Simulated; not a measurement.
**SiC (P6_3mc): V_C (site 1), q = 0**

Aim: the structure, spin and electronic states of V_C (site 1) in SiC (P6_3mc) with charge 0. The model is a cell of 108 host atoms with 1 C taken out.

Program: an electronic-structure code. Level of theory: plane-wave PAW DFT, r2SCAN; relaxation and single points of a defect supercell. Results are calculated unless marked as measured.

**1. The starting structure**

The cell holds 107 atoms: 54 Si and 53 C. Cell: a = 9.097 Å, b = 9.097 Å, c = 14.881 Å, α = 90.0°, β = 90.0°, γ = 120.0°. It derives from SiC (space group P6_3mc). Nearest the centre at fractional (0.556, 0.444, 0.542): Si88 at 1.86 Å, Si53 at 1.86 Å, Si100 at 1.86 Å, Si51 at 1.86 Å, C47 at 3.03 Å, C94 at 3.03 Å, C11 at 3.03 Å, C106 at 3.03 Å.

Known beforehand: the electronic dielectric constant, (7.09, 7.09, 7.35), and the static one, (10.43, 10.43, 10.95), computed on the host (DFPT, PBEsol, on the r2SCAN cell), and a cell off the functional's own equilibrium shifts the ionic part.

The relaxed host is scaled by −1.5 % along all axes; the dielectric constants are those of the unstrained host.

The cell's shortest repeat is 9.1 Å.

**2. Relaxing the atoms, r2SCAN**

Random displacements of about 0.05 Å break the site symmetry at the start, so that the relaxation can reach a distorted minimum if there is one. Forces are taken at one point at (¼, ¼, ¼).

File q0.relax/input.yaml:

```yaml
crystal:
  lattice:
    - [3.032485, 0.0, 0.0]
    - [-1.5162425, 2.62620905, 0.0]
    - [0.0, 0.0, 14.88124644]
  atoms:
    - { symbol: Si, position: [0.33333333, 0.66666667, 0.8329854] }
    - { symbol: Si, position: [0.66666667, 0.33333333, 0.3329854] }
    - { symbol: Si, position: [0.66666667, 0.33333333, 0.66650102] }
    - { symbol: Si, position: [0.33333333, 0.66666667, 0.16650102] }
    - { symbol: Si, position: [0.0, 0.0, 0.49972248] }
    - { symbol: Si, position: [0.0, 0.0, 0.99972248] }
    - { symbol: C, position: [0.0, 0.0, 0.87436694] }
    - { symbol: C, position: [0.0, 0.0, 0.37436694] }
    - { symbol: C, position: [0.33333333, 0.66666667, 0.70799668] }
    - { symbol: C, position: [0.66666667, 0.33333333, 0.20799668] }
    - { symbol: C, position: [0.66666667, 0.33333333, 0.54152848] }
    - { symbol: C, position: [0.33333333, 0.66666667, 0.04152848] }
  supercell: [3, 3, 1]
  defects: [{ vacancy: 58 }]
basis:
  ecutwfc: 500
  xc_grid: 2
hamiltonian:
  xc: r2scan
  pseudopotentials: { kind: paw, paw: { folder: soft_1 } }
kpoints:
  mp_grid: { grid: [1, 1, 1], shift: [0.25, 0.25, 0.25] }
scf:
  occupations: { method: fixed }
  max_iter: 80
output:
  forces: true
  charged_corrections:
    epsilon: [7.09, 7.09, 7.35]
    static_epsilon: [10.43, 10.43, 10.95]
relax:
  f_tol: 0.02
  max_steps: 80
  random_displacement: { amplitude: 0.05, seed: 2495 }
checkpoint:
  write: "../q0.relax.run"
  compress: false
  write_wavefunctions: true
  write_every: 100000
```

Launch:

```console
$ dft run input.yaml --threads 4 --pin off --max-ram 15073MiB --backend cpu --events-out ev --progress --plain --runs-dir out
```

Numbers of over 12 decimals in the logs are rounded to 6 here.

The program printed:

```text
[... repeated set-up lines and file paths are left out, and long positions are rounded to six places ...]
Engine: dft, aarch64-unknown-linux-gnu
Pseudopotentials: kind: paw
Pseudopotential: Si, paw, valence charge 4, recommended cutoff 500 eV (meta_gga), soft_1/Si.paw
Pseudopotential: C, paw, valence charge 4, recommended cutoff 500 eV (meta_gga), soft_1/C.paw
Functional definition: r2SCAN
  parameter k0 = 0.174
  parameter k1 = 0.065
  parameter a1 = 4.9479
  exchange = r2scan_x(k0 = k0, k1 = k1, a1 = a1)
  correlation = r2scan_c
Crystal: 107 atoms, lattice volume = 1066.620 Å³
Basis set: ecut = 500 eV, 27187 PW (Γ), exchange–correlation on 144×144×240 points (8 copies of the dense FFT grid, shifted against one another)
Bands: 321, of which v1, the nominal top of the filled ones, is band 214 counted from 1 (213 counted from 0)
Symmetry: 1 space group operations
k-points: 1
Non-local potential: Si, projectors of the file, l = 0: 2, l = 1: 2, l = 2: 1
Non-local potential: C, projectors of the file, l = 0: 2, l = 1: 2, l = 2: 1
PAW form: soft (Blöchl's): semilocal exchange-correlation on the pseudo side does not see the compensation charge
PAW frozen core: Si, regenerated for the run's functional (the file was generated under x = pbe(κ = 0.804, μ = 0.219515), c = pbe(β = 0.066725))
PAW frozen core: C, regenerated for the run's functional (the file was generated under x = pbe(κ = 0.804, μ = 0.219515), c = pbe(β = 0.066725))
PAW one-centre angular grid: Si, 302 points (default); XC on 160 Gauss nodes
PAW one-centre angular grid: C, 302 points (default); XC on 219 of its mesh's 2255 points in the sphere
Initial density: superposition of atomic densities (chi_scale 0.1, normalization cell, long waves kept (reshape's long-wave potential 0.15 eV rms))
Initial wavefunctions: pseudopotential atomic-orbital guess
Functional: x = r2scan, c = r2scan; τ floored in thin density (d = 2e-4 eV/Å³)
SCF iter   1: F=—  HF=-47935.427205 eV  |F-HF|=—  |Δ(HF+E_count)|=         —  Δρ=1.40e-1  dr2=2.53e2  dr2_τ=3.00e1  ethr=3.10e-3  ⟨swp⟩=5.0  Hψ=1102  notcnv=0  defer=105
preconditioner: auto → Resta (q_TF=auto, 2.343 Å⁻¹)  ε∞=3.8  [insulator: Δε(μ)=0.144 eV  Ē_g=13.999 eV  n_scr=244 (ndim 8)  ℏωp=23.5 eV  f_vac=0.000  ε∞_Penn≈3.8]
SCF iter   2: F=—  HF=-47871.617584 eV  |F-HF|=—  |Δ(HF+E_count)|=    6.38e1  Δρ=5.13e-2  dr2=2.64e1  dr2_τ=2.89e0  ethr=3.10e-3  ⟨swp⟩=4.0  Hψ=676  notcnv=0  defer=105
SCF iter   3: F=—  HF=-47872.857968 eV  |F-HF|=—  |Δ(HF+E_count)|=    1.24e0  Δρ=1.88e-2  dr2=2.51e0  dr2_τ=8.92e-2  ethr=3.10e-3  ⟨swp⟩=3.0  Hψ=510  notcnv=0  defer=105
SCF iter   4: F=—  HF=-47873.466423 eV  |F-HF|=—  |Δ(HF+E_count)|=   6.08e-1  Δρ=5.50e-3  dr2=7.57e-1  dr2_τ=1.40e-2  ethr=5.88e-4  ⟨swp⟩=4.0  Hψ=439  notcnv=0  defer=105
SCF iter   5: F=—  HF=-47873.386995 eV  |F-HF|=—  |Δ(HF+E_count)|=   7.94e-2  Δρ=1.58e-3  dr2=3.54e-2  dr2_τ=1.73e-3  ethr=1.77e-4  ⟨swp⟩=4.0  Hψ=368  notcnv=0  defer=105
SCF iter   6: F=—  HF=-47873.387139 eV  |F-HF|=—  |Δ(HF+E_count)|=   1.44e-4  Δρ=7.16e-4  dr2=9.18e-3  dr2_τ=2.23e-4  ethr=8.26e-6  ⟨swp⟩=4.0  Hψ=494  notcnv=0  defer=105
SCF iter   7: F=—  HF=-47873.387017 eV  |F-HF|=—  |Δ(HF+E_count)|=   1.22e-4  Δρ=3.29e-4  dr2=1.94e-3  dr2_τ=5.77e-5  ethr=2.14e-6  ⟨swp⟩=3.0  Hψ=421  notcnv=0  defer=105
SCF iter   8: F=—  HF=-47873.387023 eV  |F-HF|=—  |Δ(HF+E_count)|=   6.07e-6  Δρ=9.51e-5  dr2=9.98e-5  dr2_τ=4.72e-6  ethr=4.54e-7  ⟨swp⟩=3.0  Hψ=382  notcnv=0  defer=105
SCF iter   9: F=-47873.387045 eV  HF=-47873.387045 eV  |F-HF|=6.23e-7  |Δ(HF+E_count)|=   2.24e-5  Δρ=2.66e-5  dr2=8.73e-6  dr2_τ=3.57e-7  ethr=2.34e-9  ⟨swp⟩=3.0  Hψ=1189  notcnv=0
SCF 1 converged in 9 iterations: F = -47873.387045 eV  dr2 = 8.73e-6
  greatest PAW one-centre occupation: 0.675 electrons in one spin orbital (limit 2), on the C atom at site 32 (counted from 0), in its partial waves of l = 0
relax step   1: F+E_penalty+E_count = -47873.38704460 eV  Δ(F+E_penalty+E_count) = +0.000e0 eV  max|allowed force component| = 2.573e0 eV/Å  Δτ_max = 0.0000 Å  (9 SCF iters, dr2 threshold 1.00e-5 eV, accepted)
[... the SCF cycles and remarks between the steps are left out from here to the last step ...]
relax step   2: F+E_penalty+E_count = -47876.77312526 eV  Δ(F+E_penalty+E_count) = -3.386e0 eV  max|allowed force component| = 1.208e0 eV/Å  Δτ_max = 0.1491 Å  (6 SCF iters, dr2 threshold 1.00e-4 eV, accepted)
relax step   3: F+E_penalty+E_count = -47877.99823014 eV  Δ(F+E_penalty+E_count) = -1.225e0 eV  max|allowed force component| = 5.368e-1 eV/Å  Δτ_max = 0.1636 Å  (6 SCF iters, dr2 threshold 9.12e-5 eV, accepted)
relax step   4: F+E_penalty+E_count = -47878.12780755 eV  Δ(F+E_penalty+E_count) = -1.296e-1 eV  max|allowed force component| = 2.598e-1 eV/Å  Δτ_max = 0.0598 Å  (5 SCF iters, dr2 threshold 5.69e-5 eV, accepted)
relax step   5: F+E_penalty+E_count = -47877.97864537 eV  Δ(F+E_penalty+E_count) = +1.492e-1 eV  max|allowed force component| = 1.383e0 eV/Å  Δτ_max = 0.2000 Å  (5 SCF iters, dr2 threshold 1.33e-5 eV, rejected (line search))
relax step   6: F+E_penalty+E_count = -47878.15150546 eV  Δ(F+E_penalty+E_count) = -2.370e-2 eV  max|allowed force component| = 1.373e-1 eV/Å  Δτ_max = 0.0372 Å  (7 SCF iters, accepted)
relax step   7: F+E_penalty+E_count = -47878.15333834 eV  Δ(F+E_penalty+E_count) = -1.833e-3 eV  max|allowed force component| = 5.079e-2 eV/Å  Δτ_max = 0.0148 Å  (4 SCF iters, dr2 threshold 4.41e-6 eV, accepted)
SCF iter   1: F=—  HF=-47878.153963 eV  |F-HF|=—  |Δ(HF+E_count)|=         —  Δρ=1.16e-4  dr2=1.37e-4  dr2_τ=1.02e-4  ethr=3.72e-7  ⟨swp⟩=5.0  Hψ=614  notcnv=0  defer=105
SCF iter   2: F=—  HF=-47878.153969 eV  |F-HF|=—  |Δ(HF+E_count)|=   5.70e-6  Δρ=6.46e-5  dr2=3.71e-5  dr2_τ=2.82e-7  ethr=3.19e-8  ⟨swp⟩=2.0  Hψ=490  notcnv=0  defer=105
SCF iter   3: F=—  HF=-47878.153718 eV  |F-HF|=—  |Δ(HF+E_count)|=   2.51e-4  Δρ=1.03e-5  dr2=8.23e-7  dr2_τ=9.27e-8  ethr=8.68e-9  ⟨swp⟩=2.0  Hψ=413  notcnv=0  defer=100
SCF iter   4: F=-47878.153718 eV  HF=-47878.153718 eV  |F-HF|=1.93e-8  |Δ(HF+E_count)|=   2.72e-7  Δρ=3.13e-6  dr2=7.68e-8  dr2_τ=5.40e-9  ethr=2.34e-11  ⟨swp⟩=5.0  Hψ=1123  notcnv=0
SCF 8 converged in 4 iterations: F = -47878.153718 eV  dr2 = 7.68e-8
relax step   8: F+E_penalty+E_count = -47878.15371828 eV  Δ(F+E_penalty+E_count) = -3.799e-4 eV  max|allowed force component| = 1.297e-2 eV/Å  Δτ_max = 0.0039 Å  (4 SCF iters, accepted)
NSCF: frozen V_eff on 1 k-points
the band table was solved once a step of the walk had ended and its energy, with any forces and stress, was formed, with the checks that follow a solve (1669 applications of the Hamiltonian). They found nothing against the state; [...]
iter 1 solved again at ethr=1.79e-11 eV; its pass at ethr=3.10e-3 eV (dr2=7.68e-8 eV) is discarded
SCF iter   1: F=—  HF=-47878.153718 eV  |F-HF|=—  |Δ(HF+E_count)|=         —  Δρ=3.13e-6  dr2=7.68e-8  dr2_τ=5.40e-9  ethr=1.79e-11  ⟨swp⟩=1.0  Hψ=894  notcnv=0
SCF iter   2: F=-47878.153718 eV  HF=-47878.153718 eV  |F-HF|=1.34e-8  |Δ(HF+E_count)|=   1.93e-8  Δρ=1.81e-6  dr2=2.37e-8  dr2_τ=5.82e-10  ethr=1.79e-11  ⟨swp⟩=4.0  Hψ=745  notcnv=0
SCF 9 converged in 2 iterations: F = -47878.153718 eV  dr2 = 2.37e-8
NSCF: frozen V_eff on 1 k-points
the band table was solved once a step of the walk had ended and its energy, with any forces and stress, was formed, with the checks that follow a solve (1046 applications of the Hamiltonian). They found nothing against the state; [...]
SCF converged after 2 iterations
Free energy (F): -47878.153718 eV
Harris-Foulkes:  -47878.153718 eV  (|F-HF|=1.34e-8)
Internal energy: -47878.153718 eV  (E = F + TS)
E sigma→0 (E₀):  -47878.153718 eV
Fermi energy:    10.807510 eV
--- Per-component energies (eV) ---
  E_band       = 1531.428467
  E_kinetic    = 7241.125690
  E_local      = -5013.092965  (includes V_loc(G=0)·N_el)
  E_nonlocal   = 2383.242949
  E_hartree    = 1743.112081
  E_xc         = -5471.692532
  E_vxc        = -6353.725110  (∫ρ·V_xc dr)
  E_paw        = -33382.474822  (= ΣΔE_a)
  E_vpaw       = -507.076553  (= ΣTr[D̂ρ^β])
  E_aug_tail   = 0.000776  (compensation charges beyond the density's cutoff)
  E_vtau       = 294.729614  (kinetic-family band-sum trace: ∫τ·v_τ [+ j·A + Jᵃ·Aᵃ] dr)
  E_ewald      = -15372.934491
  E_core_change = -5.440403  (= ΣΔE_core)
  E_smearing   = -0.000000  (= −TS)
  E_closure    = 0.000000  (closes the sum)
  Σ components = -47878.153718   (vs F -47878.153718, Δ=0.00e0)
--- Forces (eV/Å), atoms counted from 1 ---
  atom   1  Si    -0.00044906     0.00025975    -0.00208123
  atom   2  Si     0.00065476    -0.00206761     0.00170185
  [... 8 atoms left out ...]
  atom  11  C      0.00240335    -0.00357511     0.00011380
  [... 11 atoms left out ...]
  atom  23  C      0.00504170     0.00154238    -0.00258802
  [... 23 atoms left out ...]
  atom  47  C      0.00219426    -0.00245367    -0.00025837
  [... 3 atoms left out ...]
  atom  51  Si     0.00232754    -0.00871556     0.00173451
  [... 1 atom left out ...]
  atom  53  Si    -0.00995206     0.00020886     0.00606069
  [... 16 atoms left out ...]
  atom  70  C     -0.00013103    -0.00184990     0.00459764
  [... 17 atoms left out ...]
  atom  88  Si    -0.01146245     0.00339466     0.00169821
  [... 5 atoms left out ...]
  atom  94  C      0.01306899     0.00208094    -0.00151704
  [... 5 atoms left out ...]
  atom 100  Si     0.00668747     0.00256523    -0.00502104
  [... 5 atoms left out ...]
  atom 106  C     -0.00071009    -0.00256044     0.00080880
  [... 1 atom left out ...]
  max |Σ_I F_I| component: 4.24e-2 eV/Å
--- Band table (eV) ---
  k-point 0: bands = ["-6.2493", "-5.9577", "-5.7589", "-5.7238", [... 313 left out ...] "18.9064", "18.9338", "18.9612", "18.9924"]
--- Relaxed structure (8 steps of the walk, 7 accepted, 0 SCFs on fresh bases) ---
  F+E_penalty+E_count = -47878.15371828 eV   max|allowed force component| = 1.297e-2 eV/Å
  atoms:
    - { symbol: Si, position: [0.113149, 0.223355, 0.832730] }
    - { symbol: Si, position: [0.218043, 0.105276, 0.331957] }
    [... 8 atoms left out ...]
    - { symbol: C, position: [0.218641, 0.103471, 0.540610] }
    [... 11 atoms left out ...]
    - { symbol: C, position: [0.230166, 0.440210, 0.541096] }
    [... 23 atoms left out ...]
    - { symbol: C, position: [0.550800, 0.104527, 0.541123] }
    [... 3 atoms left out ...]
    - { symbol: Si, position: [0.572911, 0.473659, 0.660224] }
    [... 1 atom left out ...]
    - { symbol: Si, position: [0.341807, 0.319705, 0.495096] }
    [... 16 atoms left out ...]
    - { symbol: C, position: [0.554264, 0.779605, 0.543464] }
    [... 17 atoms left out ...]
    - { symbol: Si, position: [0.642488, 0.321144, 0.496143] }
    [... 5 atoms left out ...]
    - { symbol: C, position: [0.875435, 0.440686, 0.541251] }
    [... 5 atoms left out ...]
    - { symbol: Si, position: [0.665634, 0.662179, 0.515518] }
    [... 5 atoms left out ...]
    - { symbol: C, position: [0.893340, 0.781621, 0.543654] }
    [... 1 atom left out ...]
```

Run time: 3.6 min. Hardware: 4 threads of Arm Neoverse V2, shared host; peak memory 2.9 GiB.

The steps of the relaxation:

| step | energy less that of the first step (eV) | largest force component (eV/Å) |
| --- | --- | --- |
| 1 | 0.0000 | 2.5728 |
| 2 | -3.3861 | 1.2078 |
| 3 | -4.6112 | 0.5368 |
| 4 | -4.7408 | 0.2598 |
| 5 | -4.5916 | 1.3833 |
| 6 | -4.7645 | 0.1373 |
| 7 | -4.7663 | 0.0508 |
| 8 | -4.7667 | 0.0130 |

Relaxation step 5 was tried and not accepted.

The atoms that moved most (Å, from the sites as typed, ahead of the random displacement, the mean shift of all atoms taken out):

| atom | dx | dy | dz | length |
| --- | --- | --- | --- | --- |
| Si51 | 0.022 | 0.234 | -0.097 | 0.254 |
| Si100 | 0.008 | -0.032 | 0.232 | 0.234 |
| Si88 | -0.168 | -0.093 | -0.056 | 0.200 |
| Si53 | 0.136 | -0.104 | -0.072 | 0.185 |
| C45 | 0.006 | 0.129 | -0.107 | 0.168 |
| C103 | -0.009 | -0.079 | 0.126 | 0.149 |
| C94 | -0.109 | -0.026 | -0.007 | 0.112 |
| C23 | 0.088 | -0.030 | -0.010 | 0.094 |

The largest force component ends at 0.0130 eV/Å, within the tolerance of 0.02 eV/Å. The energy fell by 4.77 eV, counted from the randomly displaced start.

Neighbours of the ideal centre at the end:

| atom | distance (Å) |
| --- | --- |
| Si100 | 1.759 |
| Si51 | 1.781 |
| Si88 | 1.796 |
| Si53 | 1.828 |
| C45 | 2.876 |
| C103 | 2.888 |
| C94 | 2.927 |
| C23 | 2.941 |

(Part 1 of 2 ends here.)

[Logs are printed without paths, hosts, clocks, repeated set-up lines and the standing remarks that a program may print on its own settings, such as how far it seeks lower states.]

[Hosts, paths, dates, database ids (printed as entryN), source tags and the programs' standing remarks are cut or masked in the printed files.]

[A defect's name tells the site on which it was built; relaxed atoms can leave that site.]

[For some hosts the program warned that the k-mesh of the response run may be too coarse for force constants and the static dielectric constant; such warnings are not shown here.]
